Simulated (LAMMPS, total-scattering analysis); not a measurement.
# 33SiO2-27ZrO2-40MgO (mol %): melt, cool and scatter

The run below follows 33SiO2-27ZrO2-40MgO (mol %) down in temperature and asks what total scattering would show at each stop.

Method: classical molecular dynamics (LAMMPS) with the Morse and Coulomb pair potential with partial charges (Pedone, Malavasi, Menziani, Cormack and Segre, J. Phys. Chem. B 110, 11780 (2006)). Composition: Si 12.8, Zr 10.3, Mg 15.3, O 61.6 atom %; 999 atoms.

## The run

The step of 2 fs has to resolve the fastest vibration, that of the lightest atoms and stiffest bonds. The random start is relaxed with capped moves and melted at fixed volume, so that it is forgotten as far as a few ps allow. The hottest part of the cooling also runs at fixed volume, because an open network can foam at zero pressure; below that the barostat finds the density. Long-range Coulomb forces go by PPPM, as in the potential's fit.

The input, in.lmp:

```
# melt and quench of 33SiO2-27ZrO2-40MgO (mol %)
units metal
atom_style charge
boundary p p p
region box block 0 23.4472 0 23.4472 0 23.4472
create_box 4 box
mass 1 28.0850   # Si
mass 2 91.2240   # Zr
mass 3 24.3050   # Mg
mass 4 15.9990   # O
create_atoms 1 random 128 5240 NULL overlap 1.5 maxtry 2000
create_atoms 2 random 103 5247 NULL overlap 1.5 maxtry 2000
create_atoms 3 random 153 5254 NULL overlap 1.5 maxtry 2000
create_atoms 4 random 615 5261 NULL overlap 1.5 maxtry 2000
pair_style hybrid/overlay pedone 5.5 coul/long 8.0
pair_coeff * * coul/long
pair_coeff 1 4 pedone 0.340554 2.006700 2.100000 1   # Si-O
pair_coeff 2 4 pedone 0.206237 2.479675 2.436997 1   # Zr-O
pair_coeff 3 4 pedone 0.038908 2.281000 2.586153 5   # Mg-O
pair_coeff 4 4 pedone 0.042395 1.379316 3.618701 22   # O-O
set type 1 charge 2.4
set type 2 charge 2.4
set type 3 charge 1.2
set type 4 charge -1.2
kspace_style pppm 1.0e-4
neigh_modify delay 0 every 1 check yes
thermo_style custom step time temp pe press density
thermo_modify norm yes
timestep 0.002
thermo 100
minimize 1e-4 1e-4 200 2000
reset_timestep 0
velocity all create 3500 5241 mom yes dist gaussian
fix lim all nve/limit 0.05
fix lan all langevin 3500 3500 0.2 5242 zero yes
thermo 500
run 1000 post no
unfix lim
unfix lan
thermo 1333
fix md all nvt temp 3500 3500 0.2
run 4000 post no
unfix md
thermo 2166
fix md all nvt temp 3500 2200 0.2
run 4333 post no
unfix md
thermo 266
fix md all npt temp 2200 1800 0.2 iso 0 0 2
run 1333 post no
unfix md
thermo 1250
fix md all npt temp 1800 1800 0.2 iso 0 0 2
run 2500 post no
unfix md
print "== production at 1800 K"
dump d all custom 200 s0.traj id type xu yu zu
dump_modify d sort id format float %.3f
thermo 100
fix md all npt temp 1800 1800 0.2 iso 0 0 2
run 4000 post no
unfix md
undump d
[... 1 more blocks of the same form, at 1500 K ...]
thermo 800
fix md all npt temp 1500 300 0.2 iso 0 0 2
run 4000 post no
unfix md
thermo 1250
fix md all npt temp 300 300 0.2 iso 0 0 2
run 2500 post no
unfix md
print "== production at 300 K"
dump d all custom 200 s2.traj id type xu yu zu
dump_modify d sort id format float %.3f
thermo 100
fix md all npt temp 300 300 0.2 iso 0 0 2
run 4000 post no
unfix md
undump d
```

```console
$ lmp -in in.lmp -log none -nocite
```

```text
[a thinned log: between the lines shown up to 5 are left out unmarked, longer gaps are marked]
LAMMPS (22 Jul 2025 - Update 4)
Created orthogonal box = (0 0 0) to (23.4472 23.4472 23.4472)
Created 128 atoms
Created 103 atoms
Created 153 atoms
Created 615 atoms
PPPM initialization ...
  G vector (1/distance) = 0.37562911
  grid = 24 24 24
  estimated relative force accuracy = 8.1138649e-05
   Step          Time           Temp          PotEng         Press         Density
         0   0              0              0.08173297     983451.54      3.4199857
       100   0.2            0             -13.810818     -5304.7858      3.4199857
       120   0.24           0             -13.849545     -6287.0924      3.4199857
    0.0817329700436017  -13.8481667955665  -13.8495449585893
[... 8 lines left out ...]
      1000   2              1973.3966     -13.686861      16208.588      3.4199857
[... 8 lines left out ...]
      8664   17.328         2396.4229     -13.603642      27743.742      3.4199857
[... 8 lines left out ...]
     10640   21.28          1804.4382     -13.709621      2821.7167      3.3066534
[... 8 lines left out ...]
== production at 1800 K (one thermo line in eight is kept)
[... 8 lines left out ...]
   Step          Time           Temp          PotEng         Press         Density
[... 8 lines left out ...]
   Step          Time           Temp          PotEng         Press         Density
== production at 1500 K (one thermo line in eight is kept)
     21400   42.8           1501.1468     -13.80274      -7589.6888      3.3639857
[... 8 lines left out ...]
     25600   51.2           1284.0875     -13.841971     -5038.9541      3.4256843
[... 8 lines left out ...]
     30000   60             295.82426     -13.981048     -1548.573       3.5366395
     31166   62.332         281.40555     -13.983261     -1161.3809      3.5401298
Loop time of 15.1068 s on 1 MPI rank(s) for 2500 steps with 999 atoms
== production at 300 K (one thermo line in eight is kept)
   Step          Time           Temp          PotEng         Press         Density
     31166   62.332         281.40555     -13.983261     -1161.2724      3.5401298
     31900   63.8           288.28317     -13.981993     -1671.5135      3.538242
     32700   65.4           291.35377     -13.984533      4587.0038      3.5502645
     33500   67             299.05409     -13.980844      370.72553      3.5457946
     34300   68.6           299.35621     -13.981859      982.501        3.5430202
     35100   70.2           324.03159     -13.982526      1759.2691      3.5496688
Loop time of 24.2678 s on 1 MPI rank(s) for 4000 steps with 999 atoms
```

Time and hardware: 3.5 min on 1 thread of Arm Neoverse V1, with other jobs on the host, peak memory 0.1 GiB.

## Analysis

S(Q) is the Faber–Ziman total, Σ ci cj fi fj (Sij − 1)/⟨f⟩² + 1. Below 4 Å⁻¹ the partials are summed on the cell's own reciprocal vectors (from 0.27 Å⁻¹) and folded with a Gaussian of σ = 0.07 Å⁻¹; above it they are transforms of g(r) out to 11.8 Å, tapered over the last 40 %. X-rays take neutral-atom form factors, neutrons coherent lengths (Si 4.15071, Zr 7.16, Mg 5.375, O 5.8037 fm). G(r) = 4πrρ₀[g(r) − 1] carries the resolution of a Lorch-windowed transform up to 20 Å⁻¹. The patterns are simulated, not measured. The potential has fixed partial charges and no three-body term, so angles and changes of cation coordination with composition are its weak points, and some glasses come out too dense. Each stop is averaged over 20 frames.

```
T (K)    state  density (g/cm³)  first clear X-ray maximum (Å⁻¹)  its height (X-ray)  first clear neutron maximum (Å⁻¹)  its height (neutron)  Si–O (Å)  O around Si  Mg–O (Å)  O on one former (%)      held  D over the elements, rough (10⁻⁹ m²/s)
 1800  viscous            3.334                             1.96                1.20                               1.93                  0.75      1.60         3.97      1.99                 52.4  pressure                            0.14 to 0.82
 1500    rigid            3.394                             1.95                1.30                               1.92                  0.79      1.59         3.99      2.00                 53.1  pressure                                       -
  300    rigid            3.541                             1.97                1.32                               1.94                  0.78      1.60         4.00      2.03                 52.4  pressure                                       -
```

neutron S(Q):

```tsv
Q (Å⁻¹)	1800 K	1500 K	300 K
0.8	0.09	0.08	0.05
1.1	0.13	0.12	0.10
1.4	0.27	0.27	0.23
1.7	0.62	0.56	0.52
2.0	0.73	0.76	0.76
2.3	0.57	0.59	0.61
2.6	0.86	0.85	0.84
2.9	1.09	1.08	1.13
3.2	1.02	1.05	0.98
3.5	1.03	1.11	0.96
3.8	1.07	1.13	1.10
4.1	1.08	1.09	1.09
4.4	1.07	1.08	1.13
4.7	1.06	1.07	1.07
5.0	1.00	1.01	1.00
5.3	0.95	0.93	0.89
5.6	0.94	0.93	0.89
5.9	0.96	0.96	0.95
6.2	0.98	0.99	1.00
6.5	1.01	1.02	1.05
6.8	1.03	1.03	1.06
7.1	1.02	1.02	1.04
7.4	1.01	1.01	1.01
7.7	0.99	0.99	0.98
8.0	0.97	0.96	0.94
8.3	0.96	0.95	0.93
8.6	0.97	0.97	0.94
8.9	1.00	1.00	0.98
```

At 300 K the maxima of S(Q), Q in Å⁻¹ (height), are X-ray: 1.97 (1.32), 3.30 (0.97), 3.74 (1.49), 6.47 (1.14); neutron: 1.94 (0.78), 2.91 (1.13), 3.73 (1.14), 6.67 (1.06). Its shells:

```csv
pair,first peak (Å),g there,first minimum (Å),g there,neighbours,X-ray weight (f = Z),neutron weight
Si–O,1.60,17.4,2.04,0.00,"4.0 O per Si, 0.8 Si per O",0.11,0.12
Mg–O,2.03,5.5,2.86,0.36,"5.1 O per Mg, 1.3 Mg per O",0.11,0.18
Zr–O,2.10,12.6,2.66,0.05,"6.1 O per Zr, 1.0 Zr per O",0.25,0.16
O–O,2.63,2.9,3.88,0.59,11.6,0.15,0.40
Si–Si,3.10,4.5,3.48,0.07,1.5,0.02,0.01
Zr–Mg,3.15,3.0,4.52,0.42,"4.8 Mg per Zr, 3.2 Zr per Mg",0.09,0.04
Si–Mg,3.22,3.3,4.16,0.62,"3.8 Mg per Si, 3.2 Si per Mg",0.04,0.03
Mg–Mg,3.29,2.1,4.22,0.56,3.9,0.02,0.02
Zr–Zr,3.38,2.7,4.46,0.24,3.6,0.11,0.02
Si–Zr,3.44,4.1,3.92,0.21,"2.0 Zr per Si, 2.5 Si per Zr",0.09,0.02
```

Bonded neighbours (only these pairs count: cutoffs Si–O 2.04 Å, Zr–O 2.66 Å, Mg–O 2.86 Å): Si: 4 100 %; Zr: 5 3.4 %, 6 87 %, 7 10 %; Mg: 4 19 %, 5 52 %, 6 24 %, 7 4.2 %; O: 2 16 %, 3 57 %, 4 26 %, 5 1.3 %. For Mg–O g doesn't fall to zero at the cutoff, so those shares hang on where it is put. Bridging oxygens per network former of four or fewer bonds: Si: Q0 15 %, Q1 43 %, Q2 23 %, Q3 16 %, Q4 2.3 %. Oxygen by network formers bound (Si, B, P, Ge and Al count): none 32 %, one 52 %, two 15 %. O–Si–O peak at 110°, Si–O–Si peak at 148° and O–Zr–O peak at 86°. These counts come from 4 frames.

**Reading.** From 1800 to 300 K the sample goes from a slowly flowing liquid to rigid on the time of the run, and the density goes from 3.334 to 3.541 g/cm³. The first Si–O shell holds 4.0 O at 1.60 Å, and g falls to nearly zero behind it. The first Mg–O shell holds 5.1 O at 2.03 Å. Anions around each cation, with the position of the first peak: Zr 6.1 (Zr–O 2.10 Å, to 2.66 Å), Mg 5.1 (Mg–O 2.03 Å, to 2.86 Å) and Si 4.0 (Si–O 1.60 Å, to 2.04 Å). The weights that differ most between the probes (X-ray, neutron): O–O 0.15 and 0.40, Zr–Zr 0.11 and 0.02 and Zr–O 0.25 and 0.16. At 2.91 Å⁻¹ neutrons show a peak (1.13) where X-rays give 0.56: term by term, w(S − 1) with f = Z as a rough X-ray weight: Zr–Zr -0.04 against -0.25, O–O +0.32 against +0.12 and Zr–Mg -0.04 against -0.11 (neutron against X-ray). The first X-ray maximum, at 1.97 Å⁻¹, has Q r₁ = 3.2, far below the 7.7 of dense packing: it marks order on a period of 3.2 Å, between structural units. The first sharp X-ray peak moves from 1.96 to 1.97 Å⁻¹ and rises from 1.20 to 1.32. The quench is many orders of magnitude faster than melt spinning, so the glass is little relaxed.

[Logs are printed without paths, hosts, clocks, repeated set-up lines and the standing remarks that a program may print on its own settings, such as how far it seeks lower states.]
